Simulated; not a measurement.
## Polarisability and absorbance of two-dimensional TiI2 (model structure)

A sheet has no bulk dielectric constant, so the results for TiI2 (model structure) are given per area. The cell was made here by substitution or stacking, whether or not such a phase is known.

Calculated with an electronic-structure code; DFT, PBE, plane-wave PAW, default files, scalar-relativistic, independent-particle optical response without local fields.

This is a report of a sequence of runs, with most program output left out.

## 1. The structure

The cell holds 3 atoms: 2 I and 1 Ti. Its edges and angles: a = 3.939 Å, b = 3.939 Å, c = 30.847 Å, α = 90.0°, β = 90.0°, γ = 120.0°. All Br replaced by I in a single layer of TiBr2. Vacuum lies along c. The height across the vacuum is the one that the program set for its solve, not the one typed.

## 2. Relaxation

Spectra hang on bond lengths, so the cell is first brought to its minimum.

This step: DFT, PBE, plane-wave PAW, default files, scalar-relativistic, relaxation.

The input, input.yaml:

```yaml
crystal:
  lattice:
    - [3.9392795, 0.0, 0.0]
    - [-1.96963975, 3.41151612, 0.0]
    - [0.0, 0.0, 19.246]
  atoms:
    - { symbol: I, position: [0.0, 0.0, 0.59153936] }
    - { symbol: I, position: [0.66666667, 0.33333333, 0.40846064] }
    - { symbol: Ti, position: [0.33333333, 0.66666667, 0.5] }
  periodic: [true, true, false]
kpoints:
  mp_grid: { grid: [7, 7, 1] }
scf:
  occupations: { method: fermi_dirac, width: 0.05 }
hamiltonian:
  xc: pbe
  pseudopotentials: { kind: paw }
output:
  forces: true
  stress: true
relax:
  f_tol: 0.02
  max_steps: 50
  cell: {}
```

The run is started by

```bash
$ dft run input.yaml --threads 4 --pin off --max-ram 8192MiB --backend cpu --events-out ev --progress --plain --runs-dir out
```

The job ended after 3.8 s (4 threads of AMD EPYC 9R45, shared host; peak memory 0.79 GiB).

With the open boundary the program solves in a cell lengthened to 30.8 Å along the normal; volumes below are of that cell.

Relaxation path:

```csv
step,energy less that of the first step (eV),largest force component (eV/Å),volume (Å³)
1,0.0000,0.2176,414.55
2,-0.0186,0.1532,405.67
3,-0.0278,0.0303,398.82
4,-0.0289,0.0001,395.48
5*,-0.0284,0.0002,395.48
```

Relaxation steps marked * repeat the geometry before them on a plane-wave basis chosen anew for their cell, so energy and pressure can jump there.

Forces are held to the 12 operations that the run works with; a distortion that breaks them can't arise in this run.

```csv
cell as run,before,after,change
a (Å),3.939,3.848,-2.3 %
b (Å),3.939,3.848,-2.3 %
```

Final coordinates:

```xyz
3
Lattice="3.8476 0.0000 0.0000 -1.9238 3.3321 0.0000 0.0000 0.0000 30.8471" Properties=species:S:1:pos:R:3
I     0.0000    0.0000   11.3876
I     1.9238    1.1107    7.8584
Ti    0.0000    2.2214    9.6230
```

The relaxation ends with a largest force component of 2.3e-4 eV/Å.

## 3. Ground state and bands

First the ground state: is it a metal or has it a gap?

This step: DFT, PBE, plane-wave PAW, default files, scalar-relativistic, ground state.

The cell differs from the one that the last finished run ended in (c 30.847 → 18.530 Å).

The input, input.yaml:

```yaml
crystal:
  lattice:
    - [3.8475819738, 0.0, 0.0]
    - [-1.9237909869, 3.3321037324, 0.0]
    - [0.0, 0.0, 18.53]
  atoms:
    - { symbol: I, position: [0.0, 0.0, 0.5952303981] }
    - { symbol: I, position: [0.6666666667, 0.3333333333, 0.4047696019] }
    - { symbol: Ti, position: [0.3333333333, 0.6666666667, 0.5] }
kpoints:
  mp_grid: { grid: [7, 7, 1] }
  band_path:
    path:
      - [0.0, 0.0, 0.0]
      - [0.5, 0.0, 0.0]
      - [0.33333333, 0.33333333, 0.0]
      - [0.0, 0.0, 0.0]
    npoints: 20
scf:
  occupations: { method: fermi_dirac, width: 0.05 }
  n_extra_bands: 7
hamiltonian:
  xc: pbe
  pseudopotentials: { kind: paw }
output:
  forces: true
  stress: true
  populations: true
  write_bands: true
  write_density: true
  write_potential: true
  elf: true
  volumetric_format: npy
```

Run time: 1.2 s. Hardware: 4 threads; peak memory 0.67 GiB.

Read-outs, printed or worked out from the files:

```
free energy         : -17527.3206 eV
Fermi energy        : 1.600 eV
electrons           : 46
symmetry operations : 12
gap on the path     : 0 eV
```

There are states at the Fermi level within the smearing, so the occupations stay smeared and the carriers get a Drude term.

Electronic bands along the path, in eV, zero at the Fermi level; # counts the bands kept:

```csv
point,#4,#5,#6,#7,#8,#9,#10,#11
Γ,-3.32,-2.10,-2.10,-0.21,-0.12,-0.12,1.42,1.42
halfway,-3.60,-3.47,-2.88,-0.54,0.40,0.41,1.12,1.39
M,-4.18,-3.71,-3.32,-0.89,0.66,0.89,1.54,1.84
halfway,-4.20,-4.18,-4.10,-0.33,0.61,0.76,1.23,1.76
K,-4.79,-4.15,-4.15,0.39,0.39,0.43,1.41,1.41
halfway,-3.75,-3.69,-3.35,-0.13,-0.01,0.68,1.03,1.43
Γ,-3.32,-2.10,-2.10,-0.21,-0.12,-0.12,1.42,1.42
```

ELF in the ca plane at fractional y = 0.000, with atoms of I within 0.2 Å of it. It is the smooth field of the valence electrons, not physical close to the nuclei.

Values, 5 rows by 16 columns, each cell a mean:
```
0.00 0.00 0.00 0.00 0.00 0.05 0.14 0.14 0.50 0.43 0.72 0.37 0.02 0.00 0.00 0.00
0.00 0.00 0.00 0.00 0.05 0.41 0.64 0.32 0.27 0.61 0.50 0.11 0.00 0.00 0.00 0.00
0.00 0.00 0.00 0.00 0.09 0.59 0.72 0.36 0.11 0.22 0.09 0.01 0.00 0.00 0.00 0.00
0.00 0.00 0.00 0.00 0.03 0.30 0.54 0.28 0.36 0.66 0.64 0.18 0.01 0.00 0.00 0.00
0.00 0.00 0.00 0.00 0.00 0.02 0.07 0.11 0.51 0.37 0.71 0.41 0.02 0.00 0.00 0.00
```
Atoms in or near the plane, at fractional coordinates: I at (0.60, 0.00).

Valence density in the ca plane at fractional y = 0.000, with atoms of I within 0.2 Å of it. It is the smooth field of the valence electrons, not physical close to the nuclei.

Ten steps, logarithmic in the rise over the least value, from '0' (0 e/Å³) to '9' (17 e/Å³), each cell a mean:
```
00000000000000000000001248973200000000000000
00000000000000000111001234542100000000000000
00000000000000001121111122221000000000000000
00000000000000011222111111110000000000000000
00000000000000012232211111000000000000000000
00000000000000001222111111110000000000000000
00000000000000001111111123332100000000000000
00000000000000000000001236763100000000000000
00000000000000000000001248984200000000000000
```
Atoms in or near the plane, at fractional coordinates: I at (0.60, 0.00).

## 4. Spectrum

With the density converged, the vertical transitions are summed over the zone.

This step: DFT, PBE, plane-wave PAW, default files, scalar-relativistic, independent-particle optical response without local fields.

input.yaml, the sections that differ from step 3:

```yaml
kpoints:
  mp_grid: { grid: [9, 9, 1] }
scf:
  occupations: { method: fermi_dirac, width: 0.05 }
output:
  optics:
    e_range: [0, 15]
    de: 0.05
    sigma: 0.2
    drude_damping: 0.1
    nscf_kmesh: { grid: [24, 24, 1] }
    bands: { spectra_wanted_up_to: 15 }
# crystal, hamiltonian: as in step 3
```

Elapsed: 29 s, on 4 threads; peak memory 2 GiB.

This step gave:

| Quantity | Value |
| --- | --- |
| strongest absorbance peak | 9.284 eV |
| peak absorbance | 17.58 % |
| bands summed | 90 |
| spectra valid up to | 20.78 eV |
| program's estimate of the k-sum error in Im epsilon | 0.03 % |
| electrons in the f-sum | 28.58 |

The absorbance of the free sheet, E ∥ x or y by photon energy; read off at these points:

photon energy (eV), absorbance of the free sheet, E ∥ x or y (%) and a bar:
```
    0.500        4.2 ######
    0.750        1.3 #
    1.000        1.0 #
    1.250        1.2 #
    1.500        1.0 #
    1.750        0.7 
    2.000        0.7 
    2.250        0.8 
    2.500        0.8 
    2.750        0.8 
    3.000        0.6 
    3.250        0.8 
    3.500        2.8 ####
    3.750        5.1 ########
    4.000        6.2 ##########
    4.250        7.5 ############
    4.500       12.2 #####################
    4.700       14.2 ########################
    4.750       14.0 ########################
    5.000       11.3 ###################
    5.250       10.2 #################
    5.500        9.1 ###############
    5.750        7.5 ############
    6.000        7.7 #############
    6.250       10.2 #################
    6.300       10.4 #################
    6.500        9.3 ###############
    6.750       10.0 #################
    7.000       14.7 #########################
    7.250       15.4 ##########################
    7.500       14.6 #########################
    7.750       15.0 ##########################
    8.000       16.6 ############################
    8.250       14.5 #########################
    8.500       13.4 #######################
    8.750       13.8 #######################
    9.000       14.3 ########################
    9.250       17.5 ##############################
    9.300       17.6 ##############################
    9.500       14.7 #########################
    9.750       12.0 ####################
   10.000       12.6 #####################
   10.250       11.2 ###################
   10.500       11.3 ###################
   10.750       11.5 ###################
   11.000        9.2 ###############
   11.250        7.7 #############
   11.500        7.6 ############
   11.750        7.4 ############
   12.000        6.4 ##########
   12.250        6.0 ##########
   12.500        5.6 #########
   12.750        5.3 ########
   13.000        4.9 ########
   13.250        4.6 #######
   13.500        4.2 ######
   13.750        4.0 ######
   14.000        3.7 ######
   14.250        3.6 #####
   14.500        3.8 ######
   14.750        4.0 ######
   15.000        4.1 ######
```

The Im polarisability per area, E ∥ x or y has structure finer than the step of the table below, so its rows give means over 0.5 eV, whole bins alone (the curve runs from 0.3 to 15 eV). Peaks (eV: height): 4.65: 5.58, 7.10: 4.06, 9.30: 3.64.

Im polarisability per area, E ∥ x or y against photon energy; means over each step:

```csv
photon energy (eV),"Im polarisability per area, E ∥ x or y (Å)"
1.0,1.79
1.5,1.10
2.0,0.589
2.5,0.527
3.0,0.340
3.5,1.31
4.0,2.60
4.5,4.62
5.0,4.18
5.5,2.84
6.0,2.34
6.5,2.57
7.0,3.66
7.5,3.67
8.0,3.74
8.5,2.95
9.0,3.07
9.5,2.93
10.0,2.19
10.5,1.92
11.0,1.50
11.5,1.13
12.0,0.919
12.5,0.752
13.0,0.630
13.5,0.518
14.0,0.436
14.5,0.425
```

Table of Re polarisability per area, E ∥ x or y by photon energy:

photon energy (eV), Re polarisability per area, E ∥ x or y (Å) and a bar from the least value:
```
      0.5      -42.2 
      1.0       -7.2 #######################
      1.5       -2.1 ##########################
      2.0        0.2 ############################
      2.5        1.3 ############################
      3.0        2.3 #############################
      3.5        4.0 ##############################
      4.0        3.6 ##############################
      4.5        3.7 ##############################
      5.0        0.3 ############################
      5.5        0.2 ############################
      6.0        1.3 ############################
      6.5        1.0 ############################
      7.0        1.6 ############################
      7.5        0.2 ############################
      8.0       -0.3 ###########################
      8.5       -0.6 ###########################
      9.0       -0.4 ###########################
      9.5       -1.9 ##########################
     10.0       -1.5 ##########################
     10.5       -1.5 ##########################
     11.0       -1.9 ##########################
     11.5       -1.5 ##########################
     12.0       -1.5 ##########################
     12.5       -1.3 ###########################
     13.0       -1.2 ###########################
     13.5       -1.1 ###########################
     14.0       -1.0 ###########################
     14.5       -0.8 ###########################
     15.0       -0.8 ###########################
```

## 5. Results

```json
{
  "gap on the path": "0 eV",
  "strongest absorbance peak": "9.28 eV",
  "peak absorbance": "17.6 %"
}
```

What this shows: At this level (PBE, independent particles) the TiI2 sheet is metallic or nearly so and absorbs 0.8 % of green light at normal incidence. In the base run the highest peak of the absorbance, the carriers’ rise at the lowest energies apart, is 17.6 % of normally incident light, at 9.28 eV (E ∥ x, up to 15 eV). The carriers' damping of 0.1 eV is typed, not computed; it shapes the response at the lowest energies. The run has no spin polarisation; magnetic order or correlation, untested here, could change the spectrum. Spin-orbit coupling is left out although heavy atoms are present. In the base run the cell is 18.5 Å high, and the in-plane polarisability is (ε − 1) times that height over 4π; a run in another cell uses its own height. The Fermi-Dirac width of 0.05 eV acts as an electron temperature of 580 K in the carriers' term.

[Logs are printed without paths, hosts, clocks, repeated set-up lines and the standing remarks that a program may print on its own settings, such as how far it seeks lower states.]

[Hosts, paths, dates, database ids (printed as entryN), source tags and the programs' standing remarks are cut or masked in the printed files.]
